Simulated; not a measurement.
# Charge state +1 of H_i (bond centre, by F) in YF3 (Pnma), part 2 of 2

How does the lattice of YF3 (Pnma) respond to H_i (bond centre, by F) at charge +1, and which states lie at the filling edge? The model is a cell of 64 host atoms with 1 H put in.

Plane-wave PAW DFT, r2SCAN; relaxation and single points of a defect supercell at fixed charge in a uniform background.

So far. Step 2 (Relaxing the atoms, r2SCAN): Among the atoms that came to bonding distance: F58–H65 1.27 Å (from 2.28).

**3. Levels and charges at this geometry**

Level of this step: plane-wave PAW DFT, r2SCAN; single point of a charged defect supercell on the structure relaxed with r2SCAN.

This run also reports how far each state near the gap is spread.

File qp1.point/input.yaml:

```yaml
crystal:
  checkpoint: "../qp1.relax.run"
  host: checkpoint
total_charge: 1
basis:
  ecutwfc: 500
  xc_grid: 2
hamiltonian:
  xc: r2scan
kpoints:
  mp_grid: { grid: [1, 1, 1] }
scf:
  occupations: { method: fixed }
  max_iter: 60
output:
  forces: true
  eigenvalues: true
  charged_corrections:
    epsilon: [2.81, 2.74, 2.67]
    static_epsilon: [10.69, 10.35, 16.22]
    defect_position: [0.402248, 0.347752, 0.66232]
  eigenstates: { localisation: true }
  populations: true
  band_densities: [{ bands: [v1, v1] }, { bands: [c1, c1] }]
  write_density: true
  write_potential: true
  volumetric_format: npy
  elf: true
checkpoint:
  read: "../qp1.relax.run"
  write: "../qp1.point.run"
  compress: false
  write_wavefunctions: false
  write_every: 100000
```

Launch:

```bash
> dft run input.yaml --threads 4 --pin off --max-ram 6594MiB --backend cpu --events-out ev --progress --plain --runs-dir out
```

Numbers of over 12 decimals in the logs are rounded to 6 here.

The log of the run:

```text
[...]
crystal.checkpoint: the structure is that of <dir>, a `relax` run, at its step 14: its result, under r2scan at a charge of 1 e; 65 atoms read, 0 with a starting moment; crystal.structure_sha256 for this input is
[...]
Crystal: 65 atoms, lattice volume = 766.085 Å³
Basis set: ecut = 500 eV, 19437 PW (Γ), exchange–correlation on 144×144×128 points (8 copies of the dense FFT grid, shifted against one another)
Bands: 321, of which v1, the nominal top of the filled ones, is band 256 counted from 1 (255 counted from 0)
Symmetry: 1 space group operations
[...]
k-points: 1
[...]
Stability of the state it starts from, as read at its close in the unpolarized treatment: not read negative (Ritz values of 1 − χ₀K, real part plus size of imaginary part, from 1.1 to 1.6, by its mixing steps under no symmetry)
[...]
SCF iter   1: F=—  HF=-100796.142561 eV  |F-HF|=—  |Δ(HF+E_count)|=         —  Δρ=6.45e-7  dr2=2.48e-9  dr2_τ=3.27e-10  ethr=1.53e-12  ⟨swp⟩=3.0  Hψ=784  notcnv=0
[...]
SCF iter   2: F=-100796.142561 eV  HF=-100796.142561 eV  |F-HF|=2.18e-10  |Δ(HF+E_count)|=  5.38e-10  Δρ=3.99e-7  dr2=1.09e-9  dr2_τ=1.01e-10  ethr=1.00e-12  ⟨swp⟩=6.0  Hψ=1475  notcnv=0
SCF 1 converged in 2 iterations: F = -100796.142561 eV  dr2 = 1.09e-9
[...]
SCF converged after 2 iterations
Free energy (F): -100796.142561 eV
[...]
Internal energy: -100796.142561 eV  (E = F + TS)
E sigma→0 (E₀):  -100796.142561 eV
Fermi energy:    5.020009 eV
[...]
--- Forces (eV/Å), atoms counted from 1 ---
  atom   1  Y     -0.00404064     0.00009129    -0.00061418
  atom   2  Y      0.00147879     0.00104271     0.00090825
  [... 8 atoms left out ...]
  atom  11  F     -0.00001496     0.00074932    -0.00048856
  [... 16 atoms left out ...]
  atom  28  F     -0.00325853    -0.00222215     0.00195454
  [... 8 atoms left out ...]
  atom  37  Y     -0.00202027     0.00502976    -0.00988737
  [... 3 atoms left out ...]
  atom  41  F     -0.00006332    -0.00046655    -0.00056057
  [... 5 atoms left out ...]
  atom  47  F      0.00011264     0.00110053    -0.00036608
  [... 3 atoms left out ...]
  atom  51  F     -0.00177268    -0.01562308     0.00497159
  [... 4 atoms left out ...]
  atom  56  F      0.00081674    -0.00016009     0.00008879
  [... 1 atom left out ...]
  atom  58  F      0.00314171    -0.00387204     0.00533944
  [... 4 atoms left out ...]
  atom  63  F     -0.00110136    -0.00118936    -0.00100889
  [... 1 atom left out ...]
  atom  65  H      0.00461618     0.01150288    -0.00496106
  max |Σ_I F_I| component: 3.12e-3 eV/Å
[...]
F Makov-Payne    = n/a  (the rows are of the electrons' constant alone; dft place-levels tells what screens the charge)
[...]
--- Band table (eV) ---
[...]
--- Löwdin populations: 65 sites ---
  site symbol       q [e]
     0      Y      9.4750
     1      Y      9.4714
  [... 8 atoms left out ...]
    10      F      7.4681
  [... 16 atoms left out ...]
    27      F      7.4782
  [... 8 atoms left out ...]
    36      Y      9.5105
  [... 3 atoms left out ...]
    40      F      7.4623
  [... 5 atoms left out ...]
    46      F      7.4803
  [... 3 atoms left out ...]
    50      F      7.3889
  [... 4 atoms left out ...]
    55      F      7.4992
  [... 1 atom left out ...]
    57      F      7.4324
  [... 4 atoms left out ...]
    62      F      7.4597
  [... 1 atom left out ...]
    64      H      0.5492
  spilling = 0.002518 (of n_electrons = 512.000000)
--- Band densities, each state counted as filled ---
  window                                       electrons  max residual (eV)  cut levels
  bands: [v1, v1]                               2.000000            9.5e-10           0
  bands: [c1, c1]                               2.000000             5.5e-5           0
```

The job ended after 7 s (4 threads of Arm Neoverse V2, shared host; peak memory 1.3 GiB).

States next to the filling edge at the first k-point, on the run's own zero (eigenstates.tsv). The participation number counts the atoms that a state is spread over, of 65; bands count from 0.

```csv
spin,band,energy (eV),occupation,participation,largest share on,share
both,250,4.882,2.00,26.0,F55,0.07
both,251,4.900,2.00,25.5,F23,0.10
both,252,4.943,2.00,26.3,F53,0.09
both,253,4.961,2.00,33.2,F16,0.07
both,254,4.986,2.00,22.6,F52,0.09
both,255,5.020,2.00,25.5,F53,0.08
both,256,13.513,0.00,7.9,Y5,0.33
both,257,13.665,0.00,26.0,Y36,0.08
both,258,13.710,0.00,24.9,Y37,0.09
both,259,13.790,0.00,13.0,Y36,0.18
both,260,13.884,0.00,21.0,Y36,0.14
```

Under r2SCAN at the zone centre alone, the highest filled state is spread over 26 of 65 atoms, and the lowest empty one, 8.49 eV above it, is spread over 8 of 65 atoms.

Löwdin populations of the atoms near the centre, and their excess over far atoms of the same element, which can also hold differences between inequivalent host sites (the log counts sites from 0):

```csv
atom,distance from the centre (Å),electrons,excess
F51,1.07,7.389,-0.079
H65,1.37,0.549,-
Y37,1.39,9.511,0.032
F58,2.07,7.432,-0.036
F41,2.26,7.462,-0.006
F47,2.27,7.480,0.012
F63,2.33,7.460,-0.008
F56,2.68,7.499,0.031
```

Smooth density of the highest filled band in the bc plane at fractional x = 0.402, through the centre, with atoms of Y and F within 0.45 Å of it.

Values in units of 1e-2 Å⁻³, 13 rows by 16 columns, each cell a mean:
```
0.0 0.1 0.1 0.0 0.0 0.0 0.0 0.0 0.0 0.1 0.2 0.2 0.0 0.0 0.0 0.0
0.0 0.1 0.0 0.0 0.0 0.0 0.0 0.1 0.9 0.4 0.0 0.0 0.0 0.3 1.3 0.2
0.0 0.0 0.0 0.0 0.0 0.0 0.0 0.0 0.7 0.3 0.0 0.0 0.2 2.1 9.4 0.6
0.0 0.0 0.0 0.0 0.0 0.0 0.0 0.0 0.1 0.1 0.0 0.0 0.1 0.2 0.3 0.1
0.0 0.0 0.0 0.0 0.0 0.0 0.0 0.0 0.0 0.0 0.1 0.2 0.0 0.0 0.0 0.0
0.0 0.0 0.0 0.0 0.0 0.0 0.0 0.0 0.0 0.0 0.9 2.8 0.2 0.0 0.0 0.0
0.0 0.0 0.2 0.1 0.0 0.0 0.0 0.0 0.0 0.1 0.8 1.9 0.3 0.0 0.0 0.0
0.0 0.1 0.1 0.1 0.0 0.0 0.0 0.0 0.0 0.1 0.1 0.1 0.0 0.0 0.1 0.0
0.0 0.1 0.0 0.0 0.0 0.0 0.0 0.0 0.5 0.5 0.0 0.0 0.6 2.0 6.7 0.7
0.0 0.1 0.1 0.0 0.0 0.0 0.0 0.0 0.0 0.0 0.0 0.0 0.5 2.1 8.8 0.8
0.0 0.0 0.0 0.0 0.0 0.0 0.0 0.0 0.0 0.0 0.0 0.0 0.0 0.0 0.2 0.1
0.0 0.0 0.0 0.0 0.0 0.0 0.1 0.1 0.0 0.0 0.2 0.4 0.0 0.0 0.0 0.0
0.0 0.0 0.1 0.0 0.0 0.0 0.6 0.2 0.0 0.1 1.3 2.6 0.2 0.0 0.0 0.0
```
Columns run along b (9.4 Å), rows up along c (8.8 Å). Atoms in or near the plane, at fractional coordinates: Y at (0.30, 0.27), F at (0.12, 0.44), F at (0.69, 0.06), F at (0.55, 0.31), F at (0.86, 0.30), F at (0.38, 0.05), Y at (0.30, 0.81), F at (0.11, 0.95), F at (0.70, 0.56), F at (0.55, 0.81), F at (0.86, 0.80), F at (0.39, 0.55).

Smooth density of the lowest empty band in the bc plane at fractional x = 0.402, through the centre, with atoms of Y and F within 0.45 Å of it.

Values in Å⁻³, 13 rows by 16 columns, each cell a mean:
```
0.00 0.00 0.00 0.00 0.01 0.00 0.00 0.00 0.00 0.00 0.00 0.00 0.00 0.00 0.00 0.00
0.00 0.00 0.00 0.00 0.01 0.01 0.01 0.00 0.00 0.00 0.00 0.00 0.00 0.00 0.00 0.00
0.00 0.00 0.00 0.01 0.02 0.01 0.00 0.00 0.00 0.00 0.00 0.00 0.00 0.00 0.01 0.00
0.00 0.00 0.00 0.00 0.01 0.04 0.02 0.01 0.00 0.00 0.00 0.00 0.00 0.00 0.00 0.00
0.00 0.00 0.00 0.00 0.01 0.01 0.01 0.01 0.00 0.00 0.00 0.00 0.00 0.00 0.00 0.00
0.00 0.00 0.00 0.00 0.00 0.02 0.06 0.01 0.00 0.00 0.00 0.00 0.00 0.00 0.00 0.00
0.00 0.00 0.00 0.00 0.01 0.02 0.03 0.00 0.00 0.00 0.00 0.00 0.00 0.00 0.00 0.00
0.00 0.00 0.00 0.01 0.07 0.14 0.06 0.01 0.00 0.00 0.00 0.00 0.00 0.00 0.00 0.00
0.00 0.00 0.00 0.01 0.07 0.22 0.06 0.00 0.01 0.01 0.00 0.00 0.00 0.00 0.00 0.00
0.00 0.00 0.00 0.01 0.04 0.14 0.08 0.01 0.00 0.00 0.00 0.00 0.00 0.00 0.00 0.00
0.00 0.00 0.00 0.03 0.04 0.03 0.03 0.01 0.00 0.00 0.00 0.00 0.00 0.00 0.00 0.00
0.00 0.00 0.01 0.03 0.03 0.01 0.00 0.00 0.00 0.00 0.00 0.00 0.00 0.00 0.00 0.00
0.00 0.00 0.00 0.01 0.01 0.01 0.01 0.00 0.00 0.00 0.00 0.00 0.00 0.00 0.00 0.00
```
Columns run along b (9.4 Å), rows up along c (8.8 Å). Atoms in or near the plane, at fractional coordinates: Y at (0.30, 0.27), F at (0.12, 0.44), F at (0.69, 0.06), F at (0.55, 0.31), F at (0.86, 0.30), F at (0.38, 0.05), Y at (0.30, 0.81), F at (0.11, 0.95), F at (0.70, 0.56), F at (0.55, 0.81), F at (0.86, 0.80), F at (0.39, 0.55).

ELF in the bc plane at fractional x = 0.402, through the centre, with atoms of Y and F within 0.45 Å of it. It is the smooth field of the valence electrons, not physical close to the nuclei.

Ten even steps from '_' (0.02) to '@' (0.86), each cell a mean:
```
..##@@@@@@++____--**##++..______::++**==..____..::..
::%%@@@@%%--..--::....__..--==--____..____......____
..++%%%%++..**@@@@##::__++%%@@%%==______--**##**==__
__..--::..==@@@@@@@@++..##@@%%@@##::__..**@@%%@@%%--
__________++@@%%%%@@**::%%%%##@@%%::__..##@@##%%@@++
____..::..--@@@@@@@@==..**@@@@@@**..__..**@@%%@@%%==
__..==++--..==%%%%++..__::**##++..______::**%%%%++..
__..==++==..__..........____..____::::..__..::::____
____::--::..____--####**::____..++##%%**::__________
______________::%%@@%%%%**..__--%%@@@@%%++____::----
..__::::::____--%%%%**%%##::__--%%@@@@@@**__..==**++
..--##%%##==__::%%@@%%@@##..__..##@@@@%%==__..==**++
..**@@@@@@##..__==%%%%**::______..++**++..____::--::
..##@@@@@@##..____..::..__--==--____..____......____
..**%%%%%%--..--==::____++%%@@%%==______--**##**--__
__..====--..++@@@@%%::::%%%%%%@@##::__..##@@%%@@##::
__________::@@@@@@@@++::%%%%**@@%%::__::%%@@##%%%%==
____....__--@@@@@@@@**..**@@@@@@**..__..##@@%%@@%%--
__..==++::..##@@@@@@==__::**##++..______::##%%%%++..
__..==++--__::++++--..____....____::::..__..::::____
____..::::______::==++==..____..++##%%**::__________
______________::##@@@@%%==____--%%@@@@%%++____::==--
....----::____==%%@@@@@@**..__==%%@@@@@@++__..++**++
..++%%%%##--__--%%@@@@%%++____::##@@@@%%==__..++**==
```
Columns run along b (9.4 Å), rows up along c (8.8 Å). Atoms in or near the plane, at fractional coordinates: Y at (0.30, 0.27), F at (0.12, 0.44), F at (0.69, 0.06), F at (0.55, 0.31), F at (0.86, 0.30), F at (0.38, 0.05), Y at (0.30, 0.81), F at (0.11, 0.95), F at (0.70, 0.56), F at (0.55, 0.81), F at (0.86, 0.80), F at (0.39, 0.55).

From the caveats of place-levels on the r2SCAN run of this state at the zone centre alone, each cut to its opening words:

- charge +1: how wide its charge is, is not read beside other atoms or cores, and a band state would take no correction
- charge +1: its only k-point is the zone centre, where a defect's energies can be off by tenths of an eV or more

**4. What came out**

| Property | Result |
| --- | --- |
| charge | +1 |
| total moment | none, the run has no spin polarisation |
| energy gained in the first finished relaxation of this state as set up | 11.58 eV, from the start as set up |
| largest displacement from the places given at the start | 1.37 Å |
| neighbours of H65 | F 1.06, F 1.27, F 2.16, Y 2.43, F 2.48, F 2.49 Å |
| correction by place-levels, image charge and alignment (r2SCAN) | 0.20 eV |
| highest filled state at the first k-point | spread over 26 of 65 atoms |
| lowest empty state at the first k-point | 8.49 eV above it, spread over 8 of 65 atoms |

**Reading.** At charge +1 the cell relaxes by 11.58 eV from its start (a figure that depends in part on that start) in its first finished relaxation; after the last one (r2SCAN) atoms stand up to 1.37 Å from the places given at the start; at the first k-point the highest filled state is spread over 26 of 65 atoms and the lowest empty one lies 8.49 eV above it. place-levels (r2SCAN) holds charge +1 at 0 μB, and puts (+1/0) at 6.26 eV (no change of the lowest state) above the valence top, with a gap of 8.67 eV. The energy fell by 11.581 eV from the randomly displaced start; against the sites as typed, H65 ends farthest off, by 1.37 Å, once the mean shift is taken out. H65 ends 1.37 Å from where it was put, so the defect's name tells the start alone. Keep in mind: sampling at the zone centre alone can move energies of charged and open-shell states by tenths of an eV or more in cells of this size; the images are only 8.8 Å apart; r2SCAN makes the gap too small and tends to spread out bound carriers.

[Logs are printed without paths, hosts, clocks, repeated set-up lines and the standing remarks that a program may print on its own settings, such as how far it seeks lower states.]

[Hosts, paths, dates, database ids (printed as entryN), source tags and the programs' standing remarks are cut or masked in the printed files.]

[A defect's name tells the site on which it was built; relaxed atoms can leave that site.]

[For some hosts the program warned that the k-mesh of the response run may be too coarse for force constants and the static dielectric constant; such warnings are not shown here.]
